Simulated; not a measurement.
## CaAlF5 (C2/c), displaced supercell: what relaxation changes, and what the functional changes

The script relaxes the structure on one functional and then asks how far other functionals disagree on that geometry.

Method: Kohn-Sham DFT, PBE, PAW set soft_1, plane waves; other functionals as single points.

**1. The starting structure**

The cell holds 56 atoms: 8 Ca, 8 Al and 40 F. Its edges and angles: a = 8.712 Å, b = 12.634 Å, c = 7.349 Å, α = 90.0°, β = 115.0°, γ = 90.0°. CaAlF5 (C2/c, entry of the Crystallography Open Database) (cell 8.712, 6.317, 7.349, 90, 115, 90), 1 x 2 x 1 conventional cells; every coordinate displaced by a Gaussian of 0.03 A.

**2. Script and output**

ASE makes the structure inside the script; the seeds are typed, so the same atoms come back each time. The 1×1×2 mesh puts more points along the shorter directions, so that along the periodic directions points times cell width come to 7.8 Å or more. Occupations are fixed because a gap is expected. The PAW files are read from a folder beside the script (unnamed code's set soft_1), and the density starts from superposed atoms. These files were made with PBE and serve the other functionals as an approximation. No cutoff is typed, so the potentials' recommended one is used (420 eV, 500 eV under r2SCAN). Relaxations have a force tolerance of 0.05 eV/Å and at most 150 steps, with the cell free. Other functionals then run as single points, where residual forces and pressure hint at how far their own minimum lies, scaled by the stiffness.

The input, study.py:

```python
import time
import warnings
import numpy as np
from ase.neighborlist import neighbor_list
from ase.spacegroup import crystal
import dft as az

warnings.simplefilter("ignore", az.DeckWarning)
u = crystal(['Ca', 'Al', 'F', 'F', 'F'], [[0, 0.5424, 0.75], [0, 0, 0.5], [0, 0.9422, 0.75], [0.0114, 0.7169, 0.4737], [0.2789, 0.4822, 0.387]],
            spacegroup=15, setting=1, cellpar=[8.712, 6.317, 7.349, 90, 115.04, 90])
atoms = u.repeat([1, 2, 1])
atoms.rattle(0.03, seed=40160)
atoms.wrap()
bond_cut = {('F', 'Al'): 2.33, ('F', 'Ca'): 2.93}  # longest bond (A)
print("formula", atoms.get_chemical_formula(mode="reduce") if len(atoms) < 20 else atoms.get_chemical_formula())
print("cell (A, deg)", np.round(atoms.cell.cellpar(), 3))

def setup(atoms):
    return (
        az.Crystal.from_ase(atoms)
        .calculation()
        .functional("pbe")
        .pseudopotentials("paw", paw={"folder": "./paw"}, xc_functional="pbe")
        .kpoints(1, 1, 2)
        .occupations("fixed")
    )

def relaxed(atoms):
    steps = []
    calc = setup(atoms).relax(force_tolerance=0.05, max_steps=150, cell=True).forces()
    keep = lambda event: steps.append(event["data"]) if event["event"] == "relax_step" and event["data"].get("accepted", True) else None
    try:
        az.Session.from_yaml(calc.to_yaml()).plan(threads=4).execute(on_event=keep)
    except az.NonConvergedError as error:
        print("relaxation stopped at the step limit:", str(error).split(". ")[0])
    final = atoms.copy()
    final.set_cell(steps[-1].get("cell_ang", atoms.cell))
    final.positions = steps[-1]["positions_ang"]
    print(f"{len(steps)} steps, energy change {steps[-1]['lagrangian_ev'] - steps[0]['lagrangian_ev']:+.3f} eV, largest force component {steps[-1]['allowed_force_max_ev_ang']:.3f} eV/A", flush=True)
    return final

def gap_of(report):
    e = np.concatenate(report["eigenvalues_ev"]); f = np.concatenate(report["occupations"])
    f = f / f.max()  # a half-filled level counts on both sides, so the gap is then zero
    return e[f > 0.3].max(), e[f < 0.7].min()

free = atoms.copy()
free.set_constraint()
before = setup(free).forces().band_table().stress().run(threads=4).report
start = time.time()
final = relaxed(atoms)
final.set_constraint()
print(f"relaxation took {time.time() - start:.0f} s; cell now", final.cell.cellpar().round(3))
after = setup(final).forces().band_table().stress().run(threads=4).report
print("              F (eV/atom)  largest force  gap (eV)  P (GPa)")
for name, r in (("as built", before), ("relaxed", after)):
    homo, lumo = gap_of(r)
    print(f"{name:12s} {r['free_energy_ev'] / len(atoms):12.5f} {np.linalg.norm(r['forces_ev_ang'], axis=1).max():14.3f} {max(lumo - homo, 0):9.3f} {np.trace(r['stress_gpa']) / 3:8.2f}")

def bonds(a):
    i, j, d = neighbor_list("ijd", a, bond_cut)
    pair = np.array(["-".join(sorted(p)) for p in zip(np.array(a.symbols)[i], np.array(a.symbols)[j])])
    return {str(p): (int((pair == p).sum() // 2), round(float(d[pair == p].mean()), 3), round(float(d[pair == p].std()), 3)) for p in sorted(set(pair))}

print("bonds as built (count, mean, spread):", bonds(atoms))
print("bonds relaxed:                       ", bonds(final))
print("other functionals on the relaxed geometry")
print("    functional  rms force (eV/A)  gap (eV)  P (GPa)  time (s)")
for xc, vdw in [("r2scan", "d4"), ("lda", None), ("pbe", "d4")]:
    start = time.time()
    try:
        r = setup(final).functional(xc, dispersion=vdw or 'none').forces().band_table().stress().run(threads=4).report
    except az.DftError as error:
        print(xc, 'failed:', str(error)[:110])
        continue
    homo, lumo = gap_of(r)
    print(f"{xc + ('+' + vdw if vdw else ''):>14s} {np.sqrt(np.mean(np.square(r['forces_ev_ang']))):17.3f} {max(lumo - homo, 0):9.3f} {np.trace(r['stress_gpa']) / 3:8.2f} {time.time() - start:9.1f}", flush=True)
```

The run is started by

```console
python study.py
```

Log:

```text
formula Al8Ca8F40
cell (A, deg) [  8.712  12.634   7.349  90.    115.04   90.   ]
7 steps, energy change -1.448 eV, largest force component 0.002 eV/A
relaxation took 30 s; cell now [  8.814  12.807   7.447  89.999 115.001  89.997]
              F (eV/atom)  largest force  gap (eV)  P (GPa)
as built       -915.44770          2.350     7.048     4.73
relaxed        -915.47356          0.002     7.168     0.02
bonds as built (count, mean, spread): {'Al-F': (48, 1.809, 0.065), 'Ca-F': (56, 2.319, 0.11)}
bonds relaxed:                        {'Al-F': (48, 1.837, 0.05), 'Ca-F': (56, 2.344, 0.106)}
other functionals on the relaxed geometry
    functional  rms force (eV/A)  gap (eV)  P (GPa)  time (s)
     r2scan+d4             0.104     7.973    -4.22      21.7
           lda             0.091     6.820    -7.36       6.1
        pbe+d4             0.003     7.168    -1.43       7.3
```

The job ended after 80 s (4 threads of Intel Xeon Platinum 8488C (Sapphire Rapids), shared host; peak memory 3.6 GiB).

**3. Looking at the results**

| cell as run | before | after | change |
| --- | --- | --- | --- |
| a (Å) | 8.712 | 8.814 | +1.2 % |
| b (Å) | 12.634 | 12.807 | +1.4 % |
| c (Å) | 7.349 | 7.447 | +1.3 % |
| β (°) | 115.04 | 115.00 | -0.0 % |
| volume (Å³/atom) | 13.09 | 13.60 | +4.0 % |

The atoms that moved most (Å, as changes of fractional coordinates times the final cell):

| atom | dx | dy | dz | length |
| --- | --- | --- | --- | --- |
| F15 | 0.100 | 0.010 | -0.022 | 0.103 |
| F40 | 0.001 | -0.085 | 0.055 | 0.101 |
| F20 | -0.081 | 0.060 | -0.013 | 0.101 |
| F50 | 0.081 | 0.044 | -0.013 | 0.093 |
| F27 | 0.000 | 0.001 | 0.087 | 0.087 |
| F56 | 0.011 | -0.051 | 0.066 | 0.084 |
| Ca30 | -0.070 | 0.006 | 0.031 | 0.076 |
| F18 | -0.027 | 0.046 | -0.055 | 0.076 |

These labels count atoms from 1, where the script counts from 0.

**4. Summary of results**

- energy gained by relaxing: 25.9 meV/atom
- largest force: 2.4 → 0.0021 eV/Å
- gap on the mesh: 7.05 → 7.17 eV
- pressure: 4.73 → 0.02 GPa
- residual force on the relaxed geometry: 0.0032 eV/Å (PBE+D4) to 0.10 eV/Å (r2SCAN+D4)
- gap under the other functionals: 6.82 eV (LDA) to 7.97 eV (r2SCAN+D4)
- pressure under the other functionals: -7.4 GPa (LDA) to -1.4 GPa (PBE+D4), against 0.0 GPa for the relaxing one

Relaxing lowers the energy by 25.9 meV/atom over 7 accepted steps, the start counted, which includes undoing the random displacements of the start. The cell grew by 4.0 % in volume. Mean bond lengths within the typed cutoffs (spread in brackets): Al-F 1.809 (0.065) → 1.837 (0.050) Å; Ca-F 2.319 (0.110) → 2.344 (0.106) Å. Relaxing widens the gap by 0.12 eV. On that geometry r2SCAN+D4 leaves the largest residual forces, 0.10 eV/Å r.m.s. against 5.7e-4 for the functional that relaxed it. The other functionals move the gap by up to 0.81 eV, against 0.12 eV for the relaxation. Part of the relaxation's effect on the gap and on the spread of bonds only undoes the random displacements. Unless the band edges fold onto the sampled k-points, the gap at this level is narrower than the printed one, by up to an eV in wide bands, and a small gap may close. Local and semilocal functionals put gaps too low. The files' partial waves and projectors were made with PBE, which enters the differences between functionals, as does r2SCAN's higher cutoff. The k-sampling is coarse for a crystal this narrow and wasn't tested: pressures can be off by a GPa or more, gaps can be off by tenths of an eV or more and small forces by their own size; differences on the same mesh are the more reliable part, a hybrid's apart. The cell was relaxed on a coarse mesh, which biases the volume.

[Logs are printed without paths, hosts, clocks, repeated set-up lines and the standing remarks that a program may print on its own settings, such as how far it seeks lower states.]

[Hosts, paths, dates, database ids (printed as entryN), source tags and the programs' standing remarks are cut or masked in the printed files.]

[Scripts of this kind were picked in part by their result: those with far moves, changed bonds, near-zero gaps or large misses at database cells are mostly left out.]
